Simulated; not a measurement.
# The substitutional impurity Bi_Si in SiC (P6_3mc) at charge −1, part 2 of 2

Wanted: the geometry of Bi_Si at charge −1 in SiC (P6_3mc), and the states that it brings. We take a cell of 108 host atoms with 1 Si taken out and 1 Bi put in.

Plane-wave PAW DFT, r2SCAN; relaxation and single points of a defect supercell at fixed charge in a uniform background.

So far: The structure; Relaxing the atoms, r2SCAN.

## (3) Levels and charges at this geometry

Level of this step: plane-wave PAW DFT, r2SCAN; single point of a charged defect supercell on the structure relaxed with r2SCAN; PAW set soft_1.

Defect states can disperse in a cell of this size, so the energy is taken again at a 2×2×2 shifted mesh, on the relaxed structure. This run also reports how far each state near the gap is spread.

The sampling is now a 2×2×2 shifted mesh.

The input, qm1.point/input.yaml:

```yaml
crystal:
  checkpoint: "../qm1.relax.run"
  host: checkpoint
total_charge: -1
basis:
  ecutwfc: 500
  xc_grid: 2
hamiltonian:
  xc: r2scan
  pseudopotentials: { kind: paw, paw: { folder: soft_1 } }
kpoints:
  mp_grid: { grid: [2, 2, 2], shift: [0.5, 0.5, 0.5] }
scf:
  occupations: { method: fermi_dirac, width: 0.01 }
  max_iter: 80
output:
  forces: true
  eigenvalues: true
  charged_corrections:
    epsilon: [7.09, 7.09, 7.35]
    static_epsilon: [10.43, 10.43, 10.95]
    defect_position: [0.666667, 0.666667, 0.499722]
  eigenstates: { localisation: true }
  populations: true
  band_densities: [{ bands: [v1, v1] }, { bands: [c1, c1] }]
  write_density: true
  write_potential: true
  volumetric_format: npy
  elf: true
checkpoint:
  read: "../qm1.relax.run"
  write: "../qm1.point.run"
  compress: false
  write_wavefunctions: false
  write_every: 100000
```

The run is started by

```bash
> dft run input.yaml --threads 4 --pin off --max-ram 15073MiB --backend cpu --events-out ev --progress --plain --runs-dir out
```

Numbers of over 12 decimals in the logs are rounded to 6 here.

Output:

```text
[...]
crystal.checkpoint: the structure is that of <dir>, a `relax` run, at its step 7: its result, under r2scan at a charge of -1 e; 108 atoms read, 0 with a starting moment; crystal.structure_sha256 for this input is
[...]
Crystal: 108 atoms, lattice volume = 1116.095 Å³
Basis set: ecut = 500 eV, 28399 PW (Γ), exchange–correlation on 144×144×240 points (8 copies of the dense FFT grid, shifted against one another)
Bands: 330, of which v1, the nominal top of the filled ones, is band 222 counted from 1 (221 counted from 0)
Symmetry: 1 space group operations
[...]
k-points: 4 of 8 (time reversal used)
[...]
Stability of the state it starts from, as read at its close in the unpolarized treatment: not read negative (Ritz values of 1 − χ₀K, real part plus size of imaginary part, from 1.0 to 1.4, by its mixing steps under no symmetry)
[...]
SCF iter  10: F=-59886.748514 eV  HF=-59886.748514 eV  |F-HF|=2.98e-8  |Δ(HF+E_count)|=   2.98e-8  Δρ=9.39e-7  dr2=4.02e-8  dr2_τ=1.16e-9  ethr=2.25e-11  ⟨swp⟩=14.8  Hψ=9028  notcnv=0
SCF 1 converged in 10 iterations: F = -59886.748514 eV  dr2 = 4.02e-8
[...]
SCF converged after 10 iterations
Free energy (F): -59886.748514 eV
[...]
Internal energy: -59886.738253 eV  (E = F + TS)
E sigma→0 (E₀):  -59886.743383 eV
Entropy (-TS):   -0.010261 eV (-0.095 meV/atom)
Fermi energy:    12.359922 eV
[...]
--- Forces (eV/Å), atoms counted from 1 ---
  atom   1  Si    -0.00664262     0.00259480     0.03243632
  atom   2  Si     0.06867627    -0.02380408     0.01527540
  [... 2 atoms left out ...]
  atom   5  Si     0.22479625    -0.13209013     0.27432127
  [... 23 atoms left out ...]
  atom  29  Si    -0.06295729    -0.00610665    -0.03523164
  [... 23 atoms left out ...]
  atom  53  Si     0.22555091    -0.18479542     0.25336230
  [... 5 atoms left out ...]
  atom  59  C     -0.05479565     0.02769815    -0.08351781
  [... 5 atoms left out ...]
  atom  65  Si     0.04562537    -0.03061584     0.19583535
  [... 5 atoms left out ...]
  atom  71  C     -0.19577856     0.11226892    -0.14528073
  [... 17 atoms left out ...]
  atom  89  Si    -0.06254388     0.04113388    -0.03811342
  [... 11 atoms left out ...]
  atom 101  Bi     0.29935689    -0.12922566     0.22819338
  [... 2 atoms left out ...]
  atom 104  C     -0.01075520    -0.15997919    -0.10481432
  [... 2 atoms left out ...]
  atom 107  C     -0.01607705     0.08568309     0.01264001
  [... 1 atom left out ...]
  max |Σ_I F_I| component: 4.60e-2 eV/Å
[...]
F Makov-Payne    = n/a  (the rows are of the electrons' constant alone; dft place-levels tells what screens the charge)
[...]
--- Band table (eV) ---
[...]
[... further k-points left out ...]
--- Löwdin populations: 108 sites ---
  site symbol       q [e]
     0     Si      2.9420
     1     Si      2.9465
  [... 2 atoms left out ...]
     4     Si      2.9617
  [... 23 atoms left out ...]
    28     Si      2.9666
  [... 23 atoms left out ...]
    52     Si      2.9630
  [... 5 atoms left out ...]
    58      C      4.9592
  [... 5 atoms left out ...]
    64     Si      2.9635
  [... 5 atoms left out ...]
    70      C      4.9559
  [... 17 atoms left out ...]
    88     Si      2.9682
  [... 11 atoms left out ...]
   100     Bi     13.6461
  [... 2 atoms left out ...]
   103      C      4.9450
  [... 2 atoms left out ...]
   106      C      4.9608
  [... 1 atom left out ...]
  spilling = 0.010565 (of n_electrons = 444.000000)
--- Band densities, each state counted as filled ---
  window                                       electrons  max residual (eV)  cut levels
  bands: [v1, v1]                               2.000000             3.3e-9           0
  bands: [c1, c1]                               2.000000             7.0e-5           0
```

Run time: 4.1 min. Hardware: 4 threads of Arm Neoverse V1, shared host; peak memory 8.1 GiB.

Under r2SCAN at a 2×2×2 shifted mesh the largest force component on this structure is 0.30 eV/Å, so it isn't at rest in these settings.

From eigenstates.tsv, first k-point; energies on the run's zero. The participation number counts the atoms that a state is spread over, of 108; bands count from 0.

```csv
spin,band,energy (eV),occupation,participation,largest share on,share
both,216,8.999,2.00,73.4,C35,0.03
both,217,9.121,2.00,80.0,C79,0.02
both,218,9.154,2.00,77.6,C36,0.02
both,219,9.241,2.00,76.9,C19,0.02
both,220,9.372,2.00,81.4,C43,0.02
both,221,12.357,1.16,98.1,Si51,0.02
both,222,12.488,0.00,100.3,Si52,0.02
both,223,12.691,0.00,96.8,Si64,0.02
both,224,12.753,0.00,94.6,Bi101,0.02
both,225,13.005,0.00,43.7,Bi101,0.08
both,226,13.093,0.00,28.2,Bi101,0.10
```

Valence electrons by atom (Löwdin), nearest atoms first, with the excess over far atoms of the same element, which can also hold differences between inequivalent host sites (the log counts sites from 0):

```csv
atom,distance from the centre (Å),electrons,excess
Bi101,0.01,13.646,-
C71,2.12,4.956,-0.029
C107,2.14,4.961,-0.024
C59,2.14,4.959,-0.026
C104,2.15,4.945,-0.040
Si89,3.12,2.968,0.016
Si53,3.13,2.963,0.011
Si29,3.13,2.967,0.015
```

Electrostatic potential energy in the ac plane at fractional y = 0.667, through the centre, with atoms of Si and C and Bi within 0.45 Å of it. With pseudopotentials it is smooth inside the atoms' cores, unlike the true potential.

Ten even steps from '0' (-37 eV) to '9' (13 eV), each cell a mean:
```
33689973333799863335899843
67999998668999997678999987
03899984005899982016999961
24887886226877884237877873
99987899999887899999878899
99999999999999999999999999
99998899999988999999988999
99987789999877899999877899
99987889999888899999888899
99999999999999999899999999
56899987567999874346899986
53589863543798720001689843
33689963334899730002699853
67999998668999986567899987
03899984005999984248999961
25887885226888871016888873
99987899999887898789888899
99999999999999999999999999
99998899999988999999988999
99876789999877899999877899
99987889999877899999877899
99999999999999999999999999
57899987557999986568999986
53589963443799853534899743
```
Columns run along a (9.2 Å; values clipped at the 3rd and 97th percentile), rows up along c (15.1 Å). Atoms in or near the plane, at fractional coordinates: Si at (0.01, 0.50), Si at (0.00, 0.00), C at (0.00, 0.87), C at (0.00, 0.37), Si at (0.33, 0.50), Si at (0.33, 0.00), C at (0.33, 0.87), C at (0.33, 0.37), Bi at (0.67, 0.50), Si at (0.67, 0.00), C at (0.67, 0.87), C at (0.67, 0.36).

ELF in the ac plane at fractional y = 0.667, through the centre, with atoms of Si and C and Bi within 0.45 Å of it. It is the smooth field of the valence electrons, not physical close to the nuclei.

Ten even steps from '0' (0.03) to '9' (0.89), each cell a mean:
```
54433343443433444544433434
99620158998410269997300379
36852477337742586358733685
47973688558864797469845886
45432345444432345454423444
00145420000245310000355300
01479851002589740003688620
02699962003799851014899841
01245431001345420002455310
01234321001233211111233211
24666664225655433333345653
33787874325765431012345753
53443443444322332113322344
99620158998410144444201479
36752477347742476567523774
47873688558854796259845886
44432344455432466666522455
00135420000244310000244200
01479851001588730002688620
02699962003799851014899841
01245531001355420002455420
01234321001244321012344310
24666665225666664236666653
34787884335887873336877863
```
Columns run along a (9.2 Å), rows up along c (15.1 Å). Atoms in or near the plane, at fractional coordinates: Si at (0.01, 0.50), Si at (0.00, 0.00), C at (0.00, 0.87), C at (0.00, 0.37), Si at (0.33, 0.50), Si at (0.33, 0.00), C at (0.33, 0.87), C at (0.33, 0.37), Bi at (0.67, 0.50), Si at (0.67, 0.00), C at (0.67, 0.87), C at (0.67, 0.36).

Valence density in the ac plane at fractional y = 0.667, through the centre, with atoms of Si and C and Bi within 0.45 Å of it. It is the smooth field of the valence electrons, not physical close to the nuclei.

Ten steps, logarithmic in the rise over the least value, from '0' (0.1 e/Å³) to '9' (6.8 e/Å³), each cell a mean:
```
33322233333322233333222233
55310134554210135554211245
66532246666422356665322456
66533345665433356665433456
33322223333222233333222233
00123210000223210001233210
01244431001344420002344320
01345432002345431012455421
01233321001233210001233210
01122221001222211111122211
23334333223333346664333333
13444443223433479997433332
33322233333222368997422233
54310134554210235654211245
66432346665422345664322456
66433346665433456665433456
33222223333222334444322233
00123210000122211001222210
01244431001344320002344320
01345432002355431012455421
01233321001233320001233210
01122221001222211011222211
23334333223334333223343332
13444443223444443124444432
```
Columns run along a (9.2 Å), rows up along c (15.1 Å). Atoms in or near the plane, at fractional coordinates: Si at (0.01, 0.50), Si at (0.00, 0.00), C at (0.00, 0.87), C at (0.00, 0.37), Si at (0.33, 0.50), Si at (0.33, 0.00), C at (0.33, 0.87), C at (0.33, 0.37), Bi at (0.67, 0.50), Si at (0.67, 0.00), C at (0.67, 0.87), C at (0.67, 0.36).

From the caveats of place-levels on the r2SCAN run of this state at a 2×2×2 shifted mesh, each cut to its opening words:

- charge −1: it parts from the run at its places by a charge that spreads by about 3.7 Å along one vector (1.4 Å or more is wide), by its potential at epsilon [7.09, 7.09, [...]
- charge −1: a band-filling correction moves a carrier to the host's band edge, which changes its energy by -0.388 eV
- charge −1: its alignment with the host at atomic sites is doubtful: the mean over the far sites moves by -0.1265 eV from their farther parts to their nearer, more than [...]
- charge −1: the host's ions (past the first shell or, of a walk that freed a part, those that it held) aren't shown at rest: they stand up to 0.105 Å off their sites, 3.05 [...]
- charge −1: its sublattices stand up to 0.0315 Å off the host's, which by the two runs' forces adds about +0.07 eV to its energy against the host's, and moves the band [...]

## (4) Outcome

| Property | Result |
| --- | --- |
| charge | −1 |
| total moment | none, the run has no spin polarisation |
| energy gained in the first finished relaxation of this state as set up | 7.02 eV, from the randomly displaced start |
| largest displacement from the ideal sites | 0.26 Å |
| neighbours of Bi101 | C 2.12, C 2.14, C 2.14, C 2.15, Si 3.13, Si 3.13, Si 3.13, Si 3.13, Si 3.14, Si 3.14, Si 3.14, Si 3.17, Si 3.17, Si 3.18 Å |
| move of Bi101 off its site | 0.01 Å |
| states at the filling edge | filled in part |

In words: At charge −1 the cell relaxes by 7.02 eV from its start (a figure that depends in part on that start) in its first finished relaxation; after the last one (r2SCAN) atoms stand up to 0.26 Å from the ideal sites. place-levels (r2SCAN) holds charge −1 at 0 μB (lowest) and 2 μB (0.03 eV over the lowest), and puts (0/−1) at 2.43 eV (with band filling) above the valence top, with a gap of 2.37 eV. The energy fell by 7.021 eV from the randomly displaced start; against the sites as typed, C104 ends farthest off, by 0.26 Å, once the mean shift is taken out. Against a neutral run at the same places, place-levels reads the difference in charge as wide (3.66 Å where it is widest against the cell, wide from 1.39 Å); the carrier so read can be that of either run. Under r2SCAN at a 2×2×2 shifted mesh, some levels at the filling edge are filled in part, under a smearing of 0.01 eV. Under r2SCAN at a 2×2×2 shifted mesh, the place-levels run that reads this state adds a band-filling term of -0.39 eV, which it does where it finds carriers beyond a band edge of the host. What this leaves open: r2SCAN makes the gap too small and tends to spread out bound carriers; spin–orbit coupling, which can matter with heavy atoms, is left out; force components of up to 0.30 eV/Å remain in a run at the final settings.

[Logs are printed without paths, hosts, clocks, repeated set-up lines and the standing remarks that a program may print on its own settings, such as how far it seeks lower states.]

[Hosts, paths, dates, database ids (printed as entryN), source tags and the programs' standing remarks are cut or masked in the printed files.]

[A defect's name tells the site on which it was built; relaxed atoms can leave that site.]

[For some hosts the program warned that the k-mesh of the response run may be too coarse for force constants and the static dielectric constant; such warnings are not shown here.]
